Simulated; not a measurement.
# Direct or indirect: GeI2 sheet (P-3m1)

```
I Ge
1.0
     4.30557    0.00000    0.00000
    -2.15279    3.72873    0.00000
     0.00000    0.00000   18.47000
I Ge
2 1
Direct
  0.33333 0.66667 0.40595
  0.66667 0.33333 0.59405
  0.00000 0.00000 0.50000
```

Method: PBE, independent particles, without spin-orbit coupling, line width 0.1 eV (Gaussian). The band structure gives a fundamental gap of 2.09 eV. The spectrum of vertical transitions near the edge:

```tsv
E (eV)	absorbance (%), E ∥ xy
1.62	0.00
1.74	0.00
1.86	0.00
1.98	0.00
2.10	0.00
2.22	0.00
2.34	0.02
2.46	0.75
2.58	3.06
2.70	3.88
2.82	7.09
2.94	13.23
3.06	16.21
3.18	17.40
3.30	18.16
3.42	18.35
3.54	20.17
3.66	21.50
3.78	21.99
```

(1) Is the gap direct or indirect, and about where do vertical transitions set in?

Answers

(1) Indirect, by the band path, whose least direct gap is 2.54 eV. The curves fit this: they stay near zero above 2.09 eV and rise only from about 2.5 eV, though a forbidden direct transition would look alike. Lines are broadened by 0.1 eV, which spreads the edge, and phonons, which would give weak absorption from the fundamental gap up, are left out.

Note: cells built here by substitution need not match a known phase.

Run times and hardware (PBE, GeI2, 3 atoms, k-mesh 7×7×1, cutoff 420 eV), all on 4 threads of Intel Xeon Platinum 8375C at 2.90GHz (Ice Lake), shared host:

| run | dense mesh | wall time |
| --- | --- | --- |
| cell relaxation | – | 5.6 s |
| SCF and bands | – | 4.3 s |
| SCF and optical response | 15×15×1 | 27 s |

[Logs are printed without paths, hosts, clocks, repeated set-up lines and the standing remarks that a program may print on its own settings, such as how far it seeks lower states.]
